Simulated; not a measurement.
# Charge state +1 of Sn_Ga in GaN (P6_3mc)

How does the lattice of GaN (P6_3mc) respond to Sn_Ga at charge +1, and which states lie at the filling edge? The model is a cell of 72 host atoms with 1 Ga taken out and 1 Sn put in.

Main program and level: unnamed code; plane-wave PAW DFT, r2SCAN; relaxation and single points of a defect supercell at fixed charge in a uniform background.

### 1. The structure

The cell holds 72 atoms: 35 Ga, 36 N and 1 Sn. Its edges and angles: a = 9.550 Å, b = 9.550 Å, c = 10.368 Å, α = 90.0°, β = 90.0°, γ = 120.0°. It derives from GaN (space group P6_3mc). Nearest the centre at fractional (0.444, 0.556, 0.500): Sn34 at 0.00 Å, N11 at 1.95 Å, N43 at 1.95 Å, N35 at 1.95 Å, N40 at 1.95 Å, Ga9 at 3.18 Å, Ga13 at 3.18 Å, Ga41 at 3.18 Å. The cell carries charge +1.

As a file:

```xyz
72
Lattice="9.5498 0.0000 0.0000 -4.7749 8.2704 0.0000 0.0000 0.0000 10.3677" Properties=species:S:1:pos:R:3 pbc="T T T"
Ga    1.5916    0.9189    2.5873
Ga    0.0000    1.8379    5.1792
N     1.5916    0.9189    4.5405
N     0.0000    1.8379    1.9486
Ga    1.5916    0.9189    7.7711
Ga    0.0000    1.8379   10.3630
N     1.5916    0.9189    9.7243
N     0.0000    1.8379    7.1324
Ga    0.0000    3.6757    2.5873
Ga   -1.5916    4.5947    5.1792
N     0.0000    3.6757    4.5405
N    -1.5916    4.5947    1.9486
Ga    0.0000    3.6757    7.7711
Ga   -1.5916    4.5947   10.3630
N     0.0000    3.6757    9.7243
N    -1.5916    4.5947    7.1324
Ga   -1.5916    6.4325    2.5873
Ga   -3.1833    7.3515    5.1792
N    -1.5916    6.4325    4.5405
N    -3.1833    7.3515    1.9486
Ga   -1.5916    6.4325    7.7711
Ga   -3.1833    7.3515   10.3630
N    -1.5916    6.4325    9.7243
N    -3.1833    7.3515    7.1324
Ga    4.7749    0.9189    2.5873
Ga    3.1833    1.8379    5.1792
N     4.7749    0.9189    4.5405
N     3.1833    1.8379    1.9486
Ga    4.7749    0.9189    7.7711
Ga    3.1833    1.8379   10.3630
N     4.7749    0.9189    9.7243
N     3.1833    1.8379    7.1324
Ga    3.1833    3.6757    2.5873
Sn    1.5916    4.5947    5.1792
N     3.1833    3.6757    4.5405
N     1.5916    4.5947    1.9486
Ga    3.1833    3.6757    7.7711
Ga    1.5916    4.5947   10.3630
N     3.1833    3.6757    9.7243
N     1.5916    4.5947    7.1324
Ga    1.5916    6.4325    2.5873
Ga    0.0000    7.3515    5.1792
N     1.5916    6.4325    4.5405
N     0.0000    7.3515    1.9486
Ga    1.5916    6.4325    7.7711
Ga    0.0000    7.3515   10.3630
N     1.5916    6.4325    9.7243
N     0.0000    7.3515    7.1324
Ga    7.9582    0.9189    2.5873
Ga    6.3665    1.8379    5.1792
N     7.9582    0.9189    4.5405
N     6.3665    1.8379    1.9486
Ga    7.9582    0.9189    7.7711
Ga    6.3665    1.8379   10.3630
N     7.9582    0.9189    9.7243
N     6.3665    1.8379    7.1324
Ga    6.3665    3.6757    2.5873
Ga    4.7749    4.5947    5.1792
N     6.3665    3.6757    4.5405
N     4.7749    4.5947    1.9486
Ga    6.3665    3.6757    7.7711
Ga    4.7749    4.5947   10.3630
N     6.3665    3.6757    9.7243
N     4.7749    4.5947    7.1324
Ga    4.7749    6.4325    2.5873
Ga    3.1833    7.3515    5.1792
N     4.7749    6.4325    4.5405
N     3.1833    7.3515    1.9486
Ga    4.7749    6.4325    7.7711
Ga    3.1833    7.3515   10.3630
N     4.7749    6.4325    9.7243
N     3.1833    7.3515    7.1324
```

Known beforehand: the electronic dielectric constant, (5.83, 5.83, 6.02), and the static one, (10.10, 10.10, 11.19), computed on the host (DFPT, PBEsol, on the r2SCAN cell), and a cell off the functional's own equilibrium shifts the ionic part.

The cell's shortest repeat is 9.5 Å.

### 2. Relaxation, r2SCAN

Random displacements of about 0.05 Å break the site symmetry at the start, so that the relaxation can reach a distorted minimum if there is one. Forces are taken at one point at (¼, ¼, ¼). The cell holds 1 electron fewer than the neutral one, with a uniform background that keeps it neutral on the whole.

Input file qp1.relax/input.yaml:

```yaml
crystal:
  lattice:
    - [3.18327254, 0.0, 0.0]
    - [-1.59163627, 2.75679489, 0.0]
    - [0.0, 0.0, 5.18383161]
  atoms:
    - { symbol: Ga, position: [0.66666667, 0.33333333, 0.49910624] }
    - { symbol: Ga, position: [0.33333333, 0.66666667, 0.99910624] }
    - { symbol: "N", position: [0.66666667, 0.33333333, 0.87589376] }
    - { symbol: "N", position: [0.33333333, 0.66666667, 0.37589376] }
  supercell: [3, 3, 2]
  defects: [{ substitution: { at: 33, symbol: Sn } }]
total_charge: 1
basis:
  ecutwfc: 500
  xc_grid: 2
hamiltonian:
  xc: r2scan
  pseudopotentials: { kind: paw, paw: { folder: soft_1 } }
kpoints:
  mp_grid: { grid: [1, 1, 1], shift: [0.25, 0.25, 0.25] }
scf:
  occupations: { method: fixed }
  max_iter: 80
output:
  forces: true
  charged_corrections: { epsilon: [5.83, 5.83, 6.02], static_epsilon: [10.1, 10.1, 11.19] }
relax:
  f_tol: 0.02
  max_steps: 80
  random_displacement: { amplitude: 0.05, seed: 2944 }
checkpoint:
  write: "../qp1.relax.run"
  compress: false
  write_wavefunctions: true
  write_every: 100000
```

Started as:

```
dft run input.yaml --threads 8 --pin off --max-ram 15073MiB --backend cpu --events-out ev --progress --plain --runs-dir out
```

Numbers of over 12 decimals in the logs are rounded to 6 here.

Log:

```text
[... repeated set-up lines and file paths are left out, and long positions are rounded to six places ...]
Engine: dft, aarch64-unknown-linux-gnu
Pseudopotentials: kind: paw
Pseudopotential: Ga, paw, valence charge 13, recommended cutoff 500 eV (meta_gga), soft_1/Ga.paw
Pseudopotential: N, paw, valence charge 5, recommended cutoff 500 eV (meta_gga), soft_1/N.paw
Pseudopotential: Sn, paw, valence charge 14, recommended cutoff 500 eV (meta_gga), soft_1/Sn.paw
Functional definition: r2SCAN
  parameter k0 = 0.174
  parameter k1 = 0.065
  parameter a1 = 4.9479
  exchange = r2scan_x(k0 = k0, k1 = k1, a1 = a1)
  correlation = r2scan_c
Crystal: 72 atoms, lattice volume = 818.845 Å³
Basis set: ecut = 500 eV, 20899 PW (Γ), exchange–correlation on 144×144×160 points (8 copies of the dense FFT grid, shifted against one another)
Bands: 396, of which v1, the nominal top of the filled ones, is band 324 counted from 1 (323 counted from 0)
Symmetry: 1 space group operations
k-points: 1
Non-local potential: Ga, projectors of the file, l = 0: 2, l = 1: 2, l = 2: 3, l = 3: 1
Non-local potential: N, projectors of the file, l = 0: 2, l = 1: 2, l = 2: 1
Non-local potential: Sn, projectors of the file, l = 0: 2, l = 1: 2, l = 2: 2, l = 3: 1
PAW form: soft (Blöchl's): semilocal exchange-correlation on the pseudo side does not see the compensation charge
PAW frozen core: Ga, regenerated for the run's functional (the file was generated under x = pbe(κ = 0.804, μ = 0.219515), c = pbe(β = 0.066725))
PAW frozen core: N, regenerated for the run's functional (the file was generated under x = pbe(κ = 0.804, μ = 0.219515), c = pbe(β = 0.066725))
PAW frozen core: Sn, regenerated for the run's functional (the file was generated under x = pbe(κ = 0.804, μ = 0.219515), c = pbe(β = 0.066725))
PAW one-centre angular grid: Ga, 590 points (default); XC on 160 Gauss nodes
PAW one-centre angular grid: N, 302 points (default); XC on 160 Gauss nodes
PAW one-centre angular grid: Sn, 590 points (default); XC on 160 Gauss nodes
Initial density: superposition of atomic densities (chi_scale 0.1, normalization cell, long waves kept (reshape's long-wave potential 0.07 eV rms))
Initial wavefunctions: pseudopotential atomic-orbital guess
Functional: x = r2scan, c = r2scan; τ floored in thin density (d = 2e-4 eV/Å³)
SCF iter   1: F=—  HF=-152626.817467 eV  |F-HF|=—  |Δ(HF+E_count)|=         —  Δρ=1.20e-1  dr2=9.45e1  dr2_τ=1.04e1  ethr=3.10e-3  ⟨swp⟩=5.0  Hψ=1034  notcnv=0  defer=68
preconditioner: auto → Resta (q_TF=auto, 2.624 Å⁻¹)  ε∞=4.3  [insulator: Δε(μ)=4.439 eV  Ē_g=18.114 eV  n_scr=236 (ndim 8)  ℏωp=33.0 eV  f_vac=0.000  ε∞_Penn≈4.3]
SCF iter   2: F=—  HF=-152605.970080 eV  |F-HF|=—  |Δ(HF+E_count)|=    2.08e1  Δρ=5.27e-2  dr2=1.31e1  dr2_τ=1.37e0  ethr=3.10e-3  ⟨swp⟩=3.0  Hψ=759  notcnv=0  defer=70
SCF iter   3: F=—  HF=-152606.972699 eV  |F-HF|=—  |Δ(HF+E_count)|=    1.00e0  Δρ=1.81e-2  dr2=2.12e0  dr2_τ=1.41e-1  ethr=2.01e-3  ⟨swp⟩=2.0  Hψ=333  notcnv=0  defer=69
SCF iter   4: F=—  HF=-152606.842597 eV  |F-HF|=—  |Δ(HF+E_count)|=   1.30e-1  Δρ=3.92e-3  dr2=7.98e-2  dr2_τ=3.97e-3  ethr=3.27e-4  ⟨swp⟩=2.0  Hψ=512  notcnv=0  defer=70
SCF iter   5: F=—  HF=-152606.894332 eV  |F-HF|=—  |Δ(HF+E_count)|=   5.17e-2  Δρ=1.49e-3  dr2=1.79e-2  dr2_τ=1.46e-3  ethr=1.23e-5  ⟨swp⟩=3.0  Hψ=658  notcnv=0  defer=70
SCF iter   6: F=—  HF=-152606.886303 eV  |F-HF|=—  |Δ(HF+E_count)|=   8.03e-3  Δρ=3.65e-4  dr2=1.21e-3  dr2_τ=3.98e-5  ethr=2.76e-6  ⟨swp⟩=2.0  Hψ=647  notcnv=0  defer=70
SCF iter   7: F=—  HF=-152606.887004 eV  |F-HF|=—  |Δ(HF+E_count)|=   7.01e-4  Δρ=1.16e-4  dr2=8.77e-5  dr2_τ=6.97e-6  ethr=1.87e-7  ⟨swp⟩=2.0  Hψ=713  notcnv=0  defer=70
SCF iter   8: F=—  HF=-152606.887063 eV  |F-HF|=—  |Δ(HF+E_count)|=   5.86e-5  Δρ=6.03e-5  dr2=3.01e-5  dr2_τ=3.04e-6  ethr=1.54e-9  ⟨swp⟩=4.0  Hψ=1362  notcnv=0
SCF iter   9: F=-152606.887061 eV  HF=-152606.887062 eV  |F-HF|=1.42e-6  |Δ(HF+E_count)|=   9.00e-7  Δρ=1.87e-5  dr2=2.73e-6  dr2_τ=3.41e-7  ethr=1.54e-9  ⟨swp⟩=3.0  Hψ=1411  notcnv=0
SCF 1 converged in 9 iterations: F = -152606.887061 eV  dr2 = 2.73e-6
  greatest PAW one-centre occupation: 0.994 electrons in one spin orbital (limit 2), on the Ga atom at site 32 (counted from 0), in its partial waves of l = 2
relax step   1: F+E_penalty+E_count = -152606.88706074 eV  Δ(F+E_penalty+E_count) = +0.000e0 eV  max|allowed force component| = 3.412e0 eV/Å  Δτ_max = 0.0000 Å  (9 SCF iters, dr2 threshold 1.00e-5 eV, accepted)
[... the SCF cycles and remarks between the steps are left out from here to the last step ...]
relax step   2: F+E_penalty+E_count = -152609.00450152 eV  Δ(F+E_penalty+E_count) = -2.117e0 eV  max|allowed force component| = 9.264e-1 eV/Å  Δτ_max = 0.1148 Å  (6 SCF iters, dr2 threshold 1.00e-4 eV, accepted)
relax step   3: F+E_penalty+E_count = -152609.44891191 eV  Δ(F+E_penalty+E_count) = -4.444e-1 eV  max|allowed force component| = 7.753e-2 eV/Å  Δτ_max = 0.0509 Å  (6 SCF iters, dr2 threshold 5.36e-5 eV, accepted)
SCF iter   1: F=—  HF=-152609.448786 eV  |F-HF|=—  |Δ(HF+E_count)|=         —  Δρ=8.48e-4  dr2=2.27e-3  dr2_τ=5.89e-3  ethr=5.25e-6  ⟨swp⟩=5.0  Hψ=892  notcnv=0  defer=70
SCF iter   2: F=—  HF=-152609.450506 eV  |F-HF|=—  |Δ(HF+E_count)|=   1.72e-3  Δρ=4.37e-4  dr2=5.75e-4  dr2_τ=9.95e-6  ethr=3.50e-7  ⟨swp⟩=2.0  Hψ=757  notcnv=0  defer=70
SCF iter   3: F=—  HF=-152609.450516 eV  |F-HF|=—  |Δ(HF+E_count)|=   9.98e-6  Δρ=7.10e-5  dr2=4.65e-5  dr2_τ=4.50e-6  ethr=8.88e-8  ⟨swp⟩=2.0  Hψ=649  notcnv=0  defer=66
SCF iter   4: F=—  HF=-152609.451038 eV  |F-HF|=—  |Δ(HF+E_count)|=   5.22e-4  Δρ=3.91e-5  dr2=1.07e-5  dr2_τ=1.62e-6  ethr=7.17e-9  ⟨swp⟩=2.0  Hψ=649  notcnv=0  defer=66
SCF iter   5: F=—  HF=-152609.451038 eV  |F-HF|=—  |Δ(HF+E_count)|=   7.00e-7  Δρ=1.24e-5  dr2=1.18e-6  dr2_τ=3.36e-8  ethr=1.66e-9  ⟨swp⟩=2.0  Hψ=649  notcnv=0  defer=66
SCF iter   6: F=—  HF=-152609.451038 eV  |F-HF|=—  |Δ(HF+E_count)|=   2.57e-7  Δρ=4.86e-6  dr2=1.52e-7  dr2_τ=2.01e-8  ethr=1.83e-10  ⟨swp⟩=2.0  Hψ=653  notcnv=0  defer=66
SCF iter   7: F=-152609.451038 eV  HF=-152609.451038 eV  |F-HF|=1.08e-8  |Δ(HF+E_count)|=   6.31e-8  Δρ=1.62e-6  dr2=1.87e-8  dr2_τ=1.24e-9  ethr=1.54e-11  ⟨swp⟩=4.0  Hψ=1279  notcnv=0
SCF 4 converged in 7 iterations: F = -152609.451038 eV  dr2 = 1.87e-8
relax step   4: F+E_penalty+E_count = -152609.45103779 eV  Δ(F+E_penalty+E_count) = -2.126e-3 eV  max|allowed force component| = 1.815e-2 eV/Å  Δτ_max = 0.0075 Å  (7 SCF iters, accepted)
NSCF: frozen V_eff on 1 k-points
the band table was solved once a step of the walk had ended and its energy, with any forces and stress, was formed, with the checks that follow a solve (1543 applications of the Hamiltonian). They found nothing against the state; [...]
iter 1 solved again at ethr=2.89e-12 eV; its pass at ethr=3.10e-3 eV (dr2=1.87e-8 eV) is discarded
SCF iter   1: F=—  HF=-152609.451038 eV  |F-HF|=—  |Δ(HF+E_count)|=         —  Δρ=1.62e-6  dr2=1.87e-8  dr2_τ=1.24e-9  ethr=2.89e-12  ⟨swp⟩=2.0  Hψ=1376  notcnv=0
SCF iter   2: F=-152609.451038 eV  HF=-152609.451038 eV  |F-HF|=5.47e-9  |Δ(HF+E_count)|=   1.08e-8  Δρ=1.02e-6  dr2=7.16e-9  dr2_τ=2.00e-10  ethr=2.89e-12  ⟨swp⟩=3.0  Hψ=1037  notcnv=0
SCF 5 converged in 2 iterations: F = -152609.451038 eV  dr2 = 7.16e-9
NSCF: frozen V_eff on 1 k-points
the band table was solved once a step of the walk had ended and its energy, with any forces and stress, was formed, with the checks that follow a solve (1128 applications of the Hamiltonian). They found nothing against the state; [...]
SCF converged after 2 iterations
Free energy (F): -152609.451038 eV
Harris-Foulkes:  -152609.451038 eV  (|F-HF|=5.47e-9)
Internal energy: -152609.451038 eV  (E = F + TS)
E sigma→0 (E₀):  -152609.451038 eV
Fermi energy:    9.316380 eV
--- Per-component energies (eV) ---
  E_band       = -508.090247
  E_kinetic    = 8707.742514
  E_local      = -50461.508428  (includes V_loc(G=0)·N_el)
  E_nonlocal   = -1675.519386
  E_hartree    = 31945.030574
  E_xc         = -4222.346914
  E_vxc        = -5058.866436  (∫ρ·V_xc dr)
  E_paw        = -79478.935708  (= ΣΔE_a)
  E_vpaw       = -16186.279039  (= ΣTr[D̂ρ^β])
  E_aug_tail   = 0.000949  (compensation charges beyond the density's cutoff)
  E_vtau       = 276.278806  (kinetic-family band-sum trace: ∫τ·v_τ [+ j·A + Jᵃ·Aᵃ] dr)
  E_ewald      = -57400.728342
  E_core_change = -23.186299  (= ΣΔE_core)
  E_smearing   = -0.000000  (= −TS)
  E_closure    = -0.000000  (closes the sum)
  E_deformation_potential = 18.264810  (in the stress; not in F)
  Σ components = -152609.451038   (vs F -152609.451038, Δ=0.00e0)
--- Forces (eV/Å), atoms counted from 1 ---
  atom   1  Ga     0.00033284     0.00103333    -0.00404723
  atom   2  Ga     0.01414587     0.00942769    -0.00047914
  [... 6 atoms left out ...]
  atom   9  Ga    -0.00925039    -0.00314235    -0.00855883
  [... 1 atom left out ...]
  atom  11  N     -0.00226676    -0.00350414    -0.00278874
  [... 1 atom left out ...]
  atom  13  Ga     0.01037458     0.01474605    -0.00807730
  [... 19 atoms left out ...]
  atom  33  Ga     0.00809878    -0.00605099    -0.00175701
  atom  34  Sn     0.00414595     0.00229324    -0.00869818
  atom  35  N      0.00159496     0.00018137    -0.00001825
  [... 4 atoms left out ...]
  atom  40  N     -0.00171309     0.00061977     0.01063306
  atom  41  Ga    -0.00253939     0.00716170    -0.00544541
  [... 1 atom left out ...]
  atom  43  N      0.00190910    -0.00014546    -0.00192213
  [... 1 atom left out ...]
  atom  45  Ga    -0.00307116    -0.01200955    -0.00655407
  [... 27 atoms left out ...]
  max |Σ_I F_I| component: 5.81e-3 eV/Å
--- Charged-cell corrections in eV (Makov–Payne, q = +1.000 e, ε = [10.100, 10.100, 11.190]) ---
  F (periodic)     = -152609.451038  (uncorrected; the corrections below are reported, never added to it)
  E_corr1          = +0.209877  (monopole, q²α_M/2ε̄L, of the cell on which ε is isotropic)
  F Makov-Payne    = -152609.241161  (F + E_corr1; no measured alignment; for a localised charge, not one spread in a band: unchecked)
  no potential alignment in this run, which stands beside a crystal: run the host's input off dft write-host-input, and read the two finished runs by dft place-levels (neither reads a slab, a wire or a sheet, whose cell leaves a vacuum)
--- Band table (eV) ---
  k-point 0: bands = ["-12.0560", "-12.0530", "-12.0456", "-11.8012", [... 388 left out ...] "18.6848", "18.7289", "18.8141", "19.0168"]
--- Relaxed structure (4 steps of the walk, 4 accepted, 0 SCFs on fresh bases) ---
  F+E_penalty+E_count = -152609.45103779 eV   max|allowed force component| = 1.815e-2 eV/Å
  atoms:
    - { symbol: Ga, position: [0.222731, 0.110642, 0.248888] }
    - { symbol: Ga, position: [0.107385, 0.217624, 0.500066] }
    [... 6 atoms left out ...]
    - { symbol: Ga, position: [0.219732, 0.442723, 0.244227] }
    [... 1 atom left out ...]
    - { symbol: N, position: [0.211465, 0.438953, 0.434430] }
    [... 1 atom left out ...]
    - { symbol: Ga, position: [0.218428, 0.442056, 0.753350] }
    [... 19 atoms left out ...]
    - { symbol: Ga, position: [0.557862, 0.442899, 0.244232] }
    - { symbol: Sn, position: [0.444607, 0.556103, 0.498573] }
    - { symbol: N, position: [0.561092, 0.439612, 0.434440] }
    [... 4 atoms left out ...]
    - { symbol: N, position: [0.445143, 0.555544, 0.696420] }
    - { symbol: Ga, position: [0.558006, 0.781008, 0.244202] }
    [... 1 atom left out ...]
    - { symbol: N, position: [0.561760, 0.789255, 0.434413] }
    [... 1 atom left out ...]
    - { symbol: Ga, position: [0.558630, 0.782273, 0.753326] }
    [... 27 atoms left out ...]
```

Wall time 84 s (8 threads of Arm Neoverse V1, shared host); peak memory 2.9 GiB; 11 min of CPU time.

Relaxation path:

| step | energy less that of the first step (eV) | largest force component (eV/Å) |
| --- | --- | --- |
| 1 | 0.0000 | 3.4124 |
| 2 | -2.1174 | 0.9264 |
| 3 | -2.5619 | 0.0775 |
| 4 | -2.5640 | 0.0182 |

The atoms that moved most (Å, from the sites as typed, ahead of the random displacement, the mean shift of all atoms taken out):

| atom | dx | dy | dz | length |
| --- | --- | --- | --- | --- |
| N43 | 0.000 | 0.093 | -0.034 | 0.099 |
| N11 | -0.081 | -0.047 | -0.034 | 0.099 |
| N40 | 0.003 | -0.002 | 0.091 | 0.091 |
| N35 | 0.072 | -0.041 | -0.033 | 0.089 |
| Ga33 | 0.025 | -0.014 | -0.052 | 0.060 |
| Ga41 | 0.004 | 0.025 | -0.053 | 0.058 |
| Ga9 | -0.020 | -0.016 | -0.052 | 0.058 |
| Ga37 | 0.035 | -0.020 | 0.042 | 0.058 |

The largest force component ends at 0.0182 eV/Å, within the tolerance of 0.02 eV/Å. The energy fell by 2.56 eV, counted from the randomly displaced start.

Neighbours of Sn34 at the end:

| atom | distance (Å) |
| --- | --- |
| N35 | 2.038 |
| N11 | 2.040 |
| N43 | 2.040 |
| N40 | 2.051 |
| N36 | 3.199 |
| Ga42 | 3.222 |
| Ga10 | 3.223 |
| Ga2 | 3.226 |
| Ga26 | 3.227 |
| Ga66 | 3.227 |
| Ga58 | 3.227 |
| Ga9 | 3.227 |
| Ga41 | 3.227 |
| Ga33 | 3.234 |
| Ga45 | 3.236 |
| Ga13 | 3.237 |

(Part 1 of 2 ends here.)

[Logs are printed without paths, hosts, clocks, repeated set-up lines and the standing remarks that a program may print on its own settings, such as how far it seeks lower states.]

[Hosts, paths, dates, database ids (printed as entryN), source tags and the programs' standing remarks are cut or masked in the printed files.]

[A defect's name tells the site on which it was built; relaxed atoms can leave that site.]

[For some hosts the program warned that the k-mesh of the response run may be too coarse for force constants and the static dielectric constant; such warnings are not shown here.]
